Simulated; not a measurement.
# What HfPbO3 (Pm-3m) distorts into

Aim: this structure of HfPbO3 (Pm-3m) is to be tested for unstable modes, and one is followed downhill.

Method: DFT PBEsol, scalar-relativistic, plane waves, PAW; PAW set soft_1.

**1. Set-up**

It takes space group Pm-3m (No. 221, cubic). The conventional cell has a = 4.119 Å, b = 4.119 Å, c = 4.119 Å, α = 90.00°, β = 90.00°, γ = 90.00°. Nearest to Hf lie 6 O at 2.06 Å. Nearest to Pb lie 12 O at 2.91 Å. O has 2 Hf at 2.06 Å nearest. Farther neighbours and most contacts between anions are not listed.

**2. Modes at Γ**

The cell comes from relaxations at this level that are not shown. The zone centre is the only wavevector solved here; it holds the modes that light can see, as far as symmetry allows. The response to a homogeneous field gives the Born charges and the dielectric tensor, and its change with displacement the Raman tensors.

input.yaml

```yaml
crystal:
  lattice:
    - [4.1192472419, 0.0, 0.0]
    - [0.0, 4.1192472419, 0.0]
    - [0.0, 0.0, 4.1192472419]
  atoms:
    - { symbol: Hf, position: [0.5, 0.5, 0.5] }
    - { symbol: Pb, position: [0.0, 0.0, 0.0] }
    - { symbol: O, position: [0.0, 0.5, 0.5] }
    - { symbol: O, position: [0.5, 0.0, 0.5] }
    - { symbol: O, position: [0.5, 0.5, 0.0] }
kpoints:
  mp_grid: { grid: [12, 12, 12] }
hamiltonian:
  xc: pbesol
  pseudopotentials: { kind: paw, paw: { folder: soft_1 }, xc_functional: pbe }
scf:
  occupations: { method: fixed }
output:
  eigenvalues: true
phonons:
  method: dfpt
  dielectric: true
  rigid_motions: translations
  raman: true
```

Run with:

```
$ dft run input.yaml --threads 4 --pin off --max-ram 10240MiB --backend cpu --events-out ev --progress --plain --runs-dir out
```

Numbers of over 12 decimals in the logs are rounded to 6 here.

What it wrote:

```text
Engine: dft, aarch64-unknown-linux-gnu
Pseudopotentials: kind: paw
Pseudopotential: Hf, paw, valence charge 26, recommended cutoff 420 eV (normal), soft_1/Hf.paw
Pseudopotential: Pb, paw, valence charge 14, recommended cutoff 420 eV (normal), soft_1/Pb.paw
Pseudopotential: O, paw, valence charge 6, recommended cutoff 420 eV (normal), soft_1/O.paw
Functional definition: PBEsol
  exchange = pbesol_x
  correlation = pbesol_c
Crystal: 5 atoms, lattice volume = 69.896 Å³
Basis set: ecut = 420 eV, 1357 PW (Γ), exchange–correlation on 60×60×60 points (8 copies of the dense FFT grid, shifted against one another)
Bands: 35, of which v1, the nominal top of the filled ones, is band 29 counted from 1 (28 counted from 0)
Symmetry: 48 space group operations
k-points: 518 of 1728 (irreducible under 2 space group operations, time reversal used)
Non-local potential: Hf, projectors of the file, l = 0: 3, l = 1: 2, l = 2: 2, l = 3: 3
Non-local potential: Pb, projectors of the file, l = 0: 2, l = 1: 2, l = 2: 2, l = 3: 1
Non-local potential: O, projectors of the file, l = 0: 2, l = 1: 2, l = 2: 1
PAW form: soft (Blöchl's): semilocal exchange-correlation on the pseudo side does not see the compensation charge
PAW frozen core: Hf, regenerated for the run's functional, and the local potential with it (the file was generated under x = pbe(κ = 0.804, μ = 0.219515), c = pbe(β = 0.066725))
PAW frozen core: Pb, regenerated for the run's functional, and the local potential with it (the file was generated under x = pbe(κ = 0.804, μ = 0.219515), c = pbe(β = 0.066725))
PAW frozen core: O, regenerated for the run's functional, and the local potential with it (the file was generated under x = pbe(κ = 0.804, μ = 0.219515), c = pbe(β = 0.066725))
PAW one-centre angular grid: Hf, 590 points (default); XC on 64 Gauss nodes
PAW one-centre angular grid: Pb, 590 points (default); XC on 64 Gauss nodes
PAW one-centre angular grid: O, 110 points (default); XC on 64 Gauss nodes
Initial density: superposition of atomic densities (chi_scale 0.1, normalization cell, long waves kept (reshape's long-wave potential 0.01 eV rms))
Initial wavefunctions: pseudopotential atomic-orbital guess
Functional: x = pbesol(κ = 0.804, μ = 0.123457), c = pbesol(β = 0.046)
SCF iter   1: F=—  HF=-29047.035969 eV  |F-HF|=—  |Δ(HF+E_count)|=         —  Δρ=9.24e-2  dr2=9.34e0  ethr=3.10e-3  ⟨swp⟩=4.3  Hψ=57342  notcnv=0  defer=1508
preconditioner: auto → Resta (q_TF=auto, 2.645 Å⁻¹)  ε∞=5.2  [insulator: Δε(μ)=1.546 eV  Ē_g=15.396 eV  n_scr=26 (ndim 8)  ℏωp=31.4 eV  f_vac=0.000  ε∞_Penn≈5.2]
SCF iter   2: F=—  HF=-29044.560342 eV  |F-HF|=—  |Δ(HF+E_count)|=    2.48e0  Δρ=4.23e-2  dr2=2.41e0  ethr=3.10e-3  ⟨swp⟩=3.0  Hψ=40526  notcnv=0  defer=1749
SCF iter   3: F=—  HF=-29043.760578 eV  |F-HF|=—  |Δ(HF+E_count)|=   8.00e-1  Δρ=3.10e-2  dr2=6.72e-1  ethr=3.10e-3  ⟨swp⟩=2.9  Hψ=40285  notcnv=0  defer=1781
SCF iter   4: F=—  HF=-29043.469997 eV  |F-HF|=—  |Δ(HF+E_count)|=   2.91e-1  Δρ=9.32e-3  dr2=4.95e-2  ethr=1.16e-3  ⟨swp⟩=2.4  Hψ=39220  notcnv=0  defer=1951
SCF iter   5: F=—  HF=-29043.475387 eV  |F-HF|=—  |Δ(HF+E_count)|=   5.39e-3  Δρ=5.47e-3  dr2=1.84e-2  ethr=8.53e-5  ⟨swp⟩=3.2  Hψ=34610  notcnv=0  defer=2032
SCF iter   6: F=—  HF=-29043.471007 eV  |F-HF|=—  |Δ(HF+E_count)|=   4.38e-3  Δρ=1.04e-3  dr2=1.04e-3  ethr=3.18e-5  ⟨swp⟩=2.2  Hψ=28865  notcnv=0  defer=2036
SCF iter   7: F=—  HF=-29043.470954 eV  |F-HF|=—  |Δ(HF+E_count)|=   5.29e-5  Δρ=4.71e-4  dr2=1.44e-4  ethr=1.79e-6  ⟨swp⟩=2.1  Hψ=33380  notcnv=0  defer=2049
SCF iter   8: F=—  HF=-29043.471042 eV  |F-HF|=—  |Δ(HF+E_count)|=   8.85e-5  Δρ=7.87e-5  dr2=4.22e-6  ethr=2.48e-7  ⟨swp⟩=2.0  Hψ=31872  notcnv=0  defer=1805
SCF iter   9: F=—  HF=-29043.471052 eV  |F-HF|=—  |Δ(HF+E_count)|=   9.17e-6  Δρ=1.90e-5  dr2=2.32e-7  ethr=7.28e-9  ⟨swp⟩=2.0  Hψ=32313  notcnv=0  defer=865
SCF iter  10: F=—  HF=-29043.471052 eV  |F-HF|=—  |Δ(HF+E_count)|=   3.67e-9  Δρ=2.55e-6  dr2=4.77e-9  ethr=4.01e-10  ⟨swp⟩=2.2  Hψ=29566  notcnv=0  defer=864
SCF iter  11: F=—  HF=-29043.471052 eV  |F-HF|=—  |Δ(HF+E_count)|=   1.80e-9  Δρ=1.04e-6  dr2=9.35e-10  ethr=8.23e-12  ⟨swp⟩=2.1  Hψ=28966  notcnv=0  defer=864
SCF iter  12: F=-29043.471052 eV  HF=-29043.471052 eV  |F-HF|=7.28e-12  |Δ(HF+E_count)|=  1.35e-10  Δρ=1.43e-7  dr2=1.44e-11  ethr=1.00e-12  ⟨swp⟩=12.1  Hψ=126291  notcnv=0
SCF 1 converged in 12 iterations: F = -29043.471052 eV  dr2 = 1.44e-11
  greatest PAW one-centre occupation: 0.999 electrons in one spin orbital (limit 2), on the Hf atom at site 0 (counted from 0), in its partial waves of l = 0
DFPT response loops at Γ: preconditioner auto → none (the input reference at scf.mixing.eps_inf says where Resta's filter doesn't serve); β = 0.50; Broyden in place of MSR1
── the response to a field inside a basis, on 12×12×12 k-points: an SCF that follows is theirs, and a resumed run solves both again ──
Bands: 30, of which v1, the nominal top of the filled ones, is band 29 counted from 1 (28 counted from 0)
k-points: 56
Initial density: handed on by an earlier stage of this run
Initial wavefunctions: pseudopotential atomic-orbital guess (no wavefunctions were taken with the density)
Eigensolver: Dense (56 Hₖ)
SCF iter   1: F=—  HF=-29043.450282 eV  |F-HF|=—  |Δ(HF+E_count)|=         —  Δρ=3.26e-4  dr2=1.25e-5  ethr=1.00e-1
preconditioner: auto → Resta (q_TF=auto, 2.645 Å⁻¹)  ε∞=6.2  [insulator: Δε(μ)=2.535 eV  Ē_g=14.636 eV  n_scr=26 (ndim 8)  ℏωp=33.2 eV  f_vac=0.004  ε∞_Penn≈6.2]
SCF iter   2: F=—  HF=-29043.450279 eV  |F-HF|=—  |Δ(HF+E_count)|=   3.44e-6  Δρ=1.67e-4  dr2=7.82e-6  ethr=2.15e-8
SCF iter   3: F=—  HF=-29043.450279 eV  |F-HF|=—  |Δ(HF+E_count)|=   1.58e-7  Δρ=8.62e-5  dr2=1.14e-6  ethr=1.35e-8
SCF iter   4: F=—  HF=-29043.450279 eV  |F-HF|=—  |Δ(HF+E_count)|=   1.40e-7  Δρ=5.10e-6  dr2=7.59e-9  ethr=1.96e-9
SCF iter   5: F=—  HF=-29043.450279 eV  |F-HF|=—  |Δ(HF+E_count)|=   1.49e-8  Δρ=2.91e-6  dr2=4.11e-9  ethr=1.31e-11
SCF iter   6: F=—  HF=-29043.450279 eV  |F-HF|=—  |Δ(HF+E_count)|=   4.40e-9  Δρ=8.19e-7  dr2=1.94e-10  ethr=7.09e-12
SCF iter   7: F=-29043.450279 eV  HF=-29043.450279 eV  |F-HF|=0.00e0  |Δ(HF+E_count)|=  1.46e-10  Δρ=1.38e-7  dr2=1.18e-11  ethr=1.00e-12
SCF 1 converged in 7 iterations: F = -29043.450279 eV  dr2 = 1.18e-11
DFPT response loops at Γ: mixed as the last ones told, above
DFPT response loops at Γ: mixed as the last ones told, above
SCF converged after 12 iterations
Free energy (F): -29043.471052 eV
Harris-Foulkes:  -29043.471052 eV  (|F-HF|=7.28e-12)
Internal energy: -29043.471052 eV  (E = F + TS)
E sigma→0 (E₀):  -29043.471052 eV
Fermi energy:    10.999067 eV
--- Per-component energies (eV) ---
  E_band       = -87.800536
  E_kinetic    = 1200.219404
  E_local      = -9383.699002  (includes V_loc(G=0)·N_el)
  E_nonlocal   = 537.156812
  E_hartree    = 4343.659631
  E_xc         = -681.925250
  E_vxc        = -665.892148  (∫ρ·V_xc dr)
  E_paw        = -18289.889735  (= ΣΔE_a)
  E_vpaw       = -462.907027  (= ΣTr[D̂ρ^β])
  E_aug_tail   = 0.002334  (compensation charges beyond the density's cutoff)
  E_ewald      = -6770.414334
  E_core_change = 1.419090  (= ΣΔE_core)
  E_smearing   = -0.000000  (= −TS)
  E_closure    = -0.000000  (closes the sum)
  Σ components = -29043.471052   (vs F -29043.471052, Δ=0.00e0)
--- Band table (eV; the first three rows and the last of 518) ---
  k-point 0: bands = [... 25 lower, 9.9845, 10.6338, 10.6338, 10.6338, 15.2000, 15.2000, 15.2000, 17.6031, ... 2 higher]
  k-point 1: bands = [... 25 lower, 9.9672, 10.4328, 10.6121, 10.6121, 15.2036, 15.3471, 15.3471, 17.1515, ... 2 higher]
  k-point 2: bands = [... 25 lower, 9.9202, 10.0529, 10.5781, 10.5781, 15.2134, 15.7159, 15.7159, 16.2495, ... 2 higher]
  k-point 517: bands = [... 25 lower, 7.0520, 10.9461, 10.9461, 10.9461, 16.8350, 16.8350, 16.8350, 19.1371, ... 2 higher]
--- Phonons (Γ-DFPT): 4 representative perturbations + reference, on 518 of 1728 k-points (Σ response iterations 16) ---
  k mesh reduced under 2 symmetry operations, with k and −k counted as one. Each operation leaves every solved perturbation unchanged. A smaller set is not considered because the run solves the response to a homogeneous field
  ASR residual: 7.000e-5 → 0.000e0 eV/Å²; symmetrization residual: 1.206e-5 eV/Å²
  ASR residual per site (eV/Å²): 2.75e-5 3.52e-5 7.00e-5 7.00e-5 7.00e-5
  Γ frequencies (cm⁻¹): -119.12 -119.12 -119.12 0.00 0.00 0.00 108.70 108.70 108.70 140.84 140.84 140.84 568.90 568.90 568.90
  ε∞ (high-frequency dielectric tensor):
        6.762493     0.000000     0.000000
        0.000000     6.762493     0.000000
        0.000000     0.000000     6.762493
  softest optical mode at Γ: -119.12 cm⁻¹; the repairs (sum rule, projections) moved no ω² at Γ by more than (2.07 cm⁻¹)²
  Born effective charges Z* (e; rows j = field, columns β = displacement):
    site 0:
         5.71244    0.00000   -0.00000
         0.00000    5.71244    0.00000
         0.00000    0.00000    5.71244
    site 1:
         3.92839    0.00000   -0.00000
        -0.00000    3.92839    0.00000
        -0.00000    0.00000    3.92839
    site 2:
        -4.65857   -0.00000   -0.00000
        -0.00000   -2.49113    0.00000
         0.00000    0.00000   -2.49113
    site 3:
        -2.49113    0.00000    0.00000
         0.00000   -4.65857    0.00000
         0.00000    0.00000   -2.49113
    site 4:
        -2.49113    0.00000   -0.00000
         0.00000   -2.49113   -0.00000
         0.00000   -0.00000   -4.65857
  Z* charge neutrality: 1.015e-3 e pre-enforcement
  solved inside a basis spanned on kpoints, on 12×12×12 k-points transformed towards the longest dipole: ε∞ is read to err by 1.9e-2, Z* by 2.8e-2 e (field_mesh: kpoints solves on kpoints); Z* is corrected for what the basis lacks
  Raman tensors (in the event stream and the table raman_tensors.tsv): an entry may err by 4.8e-3 Å², one of the second-order susceptibility by 7.1e-19 pm/V (basis, points and sum rule); their sum over the sites missed zero by 1.573e-20 Å² ahead of its enforcement
  optical modes at Γ without the LO–TO term, one row a degenerate level:
      ω (cm⁻¹)  modes    IR ((D/Å)²/amu)  static Raman (Å⁴/amu)  depolarisation
       -119.12      3            68.4890                 0.0000               —
        108.70      3             0.0000                 0.0000               —
        140.84      3            35.8419                 0.0000               —
        568.90      3            61.0551                 0.0000               —
  optical modes at Γ + LO–TO along q̂ = [1.0000, 0.0000, 0.0000]:
      ω (cm⁻¹)  modes    IR ((D/Å)²/amu)  static Raman (Å⁴/amu)  depolarisation
       -119.12      2            45.6594                 0.0000               —
         76.45      1             0.4158                 0.0000               —
        108.70      3             0.0000                 0.0000               —
        140.84      2            23.8946                 0.0000               —
        331.42      1            14.4284                 0.0000               —
        568.90      2            40.7034                 0.0000               —
        679.98      1            40.2845                 0.0000               —
  optical modes at Γ + LO–TO along q̂ = [0.0000, 1.0000, 0.0000]:
      ω (cm⁻¹)  modes    IR ((D/Å)²/amu)  static Raman (Å⁴/amu)  depolarisation
       -119.12      2            45.6594                 0.0000               —
         76.45      1             0.4158                 0.0000               —
        108.70      3             0.0000                 0.0000               —
        140.84      2            23.8946                 0.0000               —
        331.42      1            14.4284                 0.0000               —
        568.90      2            40.7034                 0.0000               —
        679.98      1            40.2845                 0.0000               —
  optical modes at Γ + LO–TO along q̂ = [0.0000, 0.0000, 1.0000]:
      ω (cm⁻¹)  modes    IR ((D/Å)²/amu)  static Raman (Å⁴/amu)  depolarisation
       -119.12      2            45.6594                 0.0000               —
         76.45      1             0.4158                 0.0000               —
        108.70      3             0.0000                 0.0000               —
        140.84      2            23.8946                 0.0000               —
        331.42      1            14.4284                 0.0000               —
        568.90      2            40.7034                 0.0000               —
        679.98      1            40.2845                 0.0000               —
```

The job ended after 9.5 min (4 threads of Arm Neoverse V1, shared host; peak memory 4.8 GiB; 37 min of CPU time).

Reading the cycles: dr2 is the Hartree energy of the density residual (eV), the measure of convergence; HF is the Harris–Foulkes estimate of the energy, which meets the free energy F at convergence.

This step gave:

| Quantity | Value |
| --- | --- |
| gap on the k-mesh | 2.380 eV |
| volume per atom | 13.98 Å³ |
| sum-rule residual before enforcement | 7.00e-5 eV/Å² |
| miss of the charge sum rule | 0.001015 e |
| estimated error of the dielectric tensor | 0.01888 |
| estimated error of the Born charges | 0.02753 e |
| point group | m-3m |
| highest optical mode at the zone centre (no LO-TO term) | 568.9 cm⁻¹ |
| lowest optical zone-centre mode | -119.1 cm⁻¹ |
| mean high-frequency dielectric constant | 6.763 |
| largest Born charge (third of the trace) | 5.712 e |
| top of the zone-centre spectrum with the field | 680.0 cm⁻¹ |

Without the LO-TO term. Patterns of degenerate modes are one choice out of their space. Modes at Γ, with each element's share of the kinetic energy (negative means imaginary):

```
mode  frequency (cm⁻¹)  symmetry  Hf %  Pb %  O %
   1            -119.1       T1u     5    33   62
   2            -119.1       T1u     5    33   62
   3            -119.1       T1u     5    33   62
   4               0.0  acoustic    41    48   11
   5               0.0  acoustic    41    48   11
   6               0.0  acoustic    41    48   11
   7             108.7       T2u     0     0  100
   8             108.7       T2u     0     0  100
   9             108.7       T2u     0     0  100
  10             140.8       T1u    51    19   30
  11             140.8       T1u    51    19   29
  12             140.8       T1u    51    19   29
  13             568.9       T1u     2     0   98
  14             568.9       T1u     2     0   98
  15             568.9       T1u     2     0   98
```

Displacements in mode 3 (-119.1 cm⁻¹), the largest set to 1:
```
Hf1  0.02 -0.06 -0.13
Pb2 -0.05  0.13  0.30
O3   0.07 -0.44 -1.00
O4   0.15 -0.20 -1.00
O5   0.15 -0.44 -0.45
```

Displacements in mode 9 (108.7 cm⁻¹), the largest set to 1:
```
Hf1  0.00  0.00  0.00
Pb2  0.00  0.00  0.00
O3   0.00  0.09 -1.00
O4   0.09  0.00  1.00
O5  -0.09 -0.09  0.00
```

Before it was imposed, the acoustic sum rule was missed by 7.0e-5 eV/Å² and the charge sum rule by 0.0010 e. Small misses are needed for a sound result but don't prove that mesh and cutoff are converged. The lowest optical mode is imaginary, 119.1i cm⁻¹, so the energy falls along it.

**3. The mode frozen in, largest atomic shift 0 Å**

The mode followed lies at Γ with frequency 119.1i cm⁻¹ and is 3-fold degenerate, the softest among the wavevectors solved. At small amplitude the distorted cell has space group no. 38 by a symmetry search on the positions. The undistorted cell that holds it gives the zero of energy on the same k mesh.

input.yaml, as its differences from that of step 2:

```diff
@@ -17,9 +17,6 @@
 scf:
-  occupations: { method: fixed }
+  occupations: { method: gaussian, width: 0.02 }
 output:
+  forces: true
+  stress: true
   eigenvalues: true
-phonons:
-  method: dfpt
-  dielectric: true
-  rigid_motions: translations
-  raman: true
```

What it wrote:

```text
[...]
Crystal: 5 atoms, lattice volume = 69.896 Å³
Basis set: ecut = 420 eV, 1357 PW (Γ), exchange–correlation on 60×60×60 points (8 copies of the dense FFT grid, shifted against one another)
Bands: 35, of which v1, the nominal top of the filled ones, is band 29 counted from 1 (28 counted from 0)
Symmetry: 48 space group operations
[...]
k-points: 84 of 1728
[...]
--- Band table (eV; the first three rows and the last of 84) ---
  k-point 0: bands = [... 25 lower, 9.9845, 10.6338, 10.6338, 10.6338, 15.2000, 15.2000, 15.2000, 17.6031]
  k-point 1: bands = [... 25 lower, 9.9672, 10.4328, 10.6121, 10.6121, 15.2036, 15.3470, 15.3470, 17.1515]
  k-point 2: bands = [... 25 lower, 9.9202, 10.0529, 10.5781, 10.5781, 15.2133, 15.7159, 15.7159, 16.2495]
  k-point 83: bands = [... 25 lower, 7.0520, 10.9461, 10.9461, 10.9461, 16.8350, 16.8350, 16.8350, 19.1371]
[key lines of the parts left out:]
SCF converged after 10 iterations
Free energy (F): -29043.471052 eV
Fermi energy:    12.189266 eV
P = ⅓ Tr σ = -0.0029 GPa (-0.029 kbar)
```

The job ended after 4.1 s (4 threads; peak memory 0.48 GiB).

Numbers from this step:

* pressure: -0.002879 GPa
* energy from the undistorted cell: 0 meV/atom

At this level the gap is 2.38 eV on the k-mesh of the self-consistent run, which can miss the band edges.

**4. The mode frozen in, largest atomic shift 0.32 Å**

The atoms are moved along the unstable eigenvector, the largest shift by 0.32 Å, with the cell fixed.

input.yaml, the sections that differ from step 3:

```yaml
crystal:
  lattice:
    - [4.1192472419, 0.0, 0.0]
    - [0.0, 4.1192472419, 0.0]
    - [0.0, 0.0, 4.1192472419]
  atoms:
    - { symbol: Hf, position: [0.5, 0.4928462024, 0.4928462024] }
    - { symbol: Pb, position: [0.0, 0.0165505861, 0.0165505861] }
    - { symbol: O, position: [0.0, 0.4450690486, 0.4450690486] }
    - { symbol: O, position: [0.5, -0.0246733003, 0.4450690486] }
    - { symbol: O, position: [0.5, 0.4450690486, -0.0246733003] }
# kpoints, hamiltonian, scf, output: as in step 3
```

What it wrote:

```text
[...]
Crystal: 5 atoms, lattice volume = 69.896 Å³
Basis set: ecut = 420 eV, 1357 PW (Γ), exchange–correlation on 60×60×60 points (8 copies of the dense FFT grid, shifted against one another)
Bands: 35, of which v1, the nominal top of the filled ones, is band 29 counted from 1 (28 counted from 0)
Symmetry: 4 space group operations
[...]
k-points: 301 of 1728 (time reversal used)
[...]
k-point 0: bands = [... 25 lower, 9.9109, 10.1683, 10.1831, 10.5917, 15.2326, 15.6741, 15.8224, 17.1115, ... 1 higher]
  k-point 1: bands = [... 25 lower, 9.8568, 10.1623, 10.1681, 10.5273, 15.2971, 15.7432, 15.8669, 16.8869, ... 1 higher]
  k-point 2: bands = [... 25 lower, 9.7868, 10.0239, 10.1735, 10.4531, 15.3982, 15.9872, 16.0291, 16.1997, ... 1 higher]
  k-point 300: bands = [... 25 lower, 7.2410, 10.7566, 10.8662, 10.9499, 16.9809, 17.1869, 17.2451, 18.5552, ... 1 higher]
[key lines of the parts left out:]
SCF converged after 10 iterations
Free energy (F): -29043.567753 eV
Fermi energy:    12.312518 eV
P = ⅓ Tr σ = 0.2485 GPa (2.485 kbar)
```

Wall time 25 s (4 threads); peak memory 0.78 GiB.

This step gave:

| Item | Value |
| --- | --- |
| pressure | 0.2485 GPa |
| gap on the k-mesh | 2.497 eV |
| energy from the undistorted cell | -19.34 meV/atom |

The energy, extrapolated to zero smearing, is -19.34 meV/atom against the undistorted cell.

The run ends at a pressure of 0.25 GPa, with forces up to 0.63 eV/Å.

(Part 1 of 3 ends here.)

[Logs are printed without paths, hosts, clocks, repeated set-up lines and the standing remarks that a program may print on its own settings, such as how far it seeks lower states.]

[Hosts, paths, dates, database ids (printed as entryN), source tags and the programs' standing remarks are cut or masked in the printed files.]
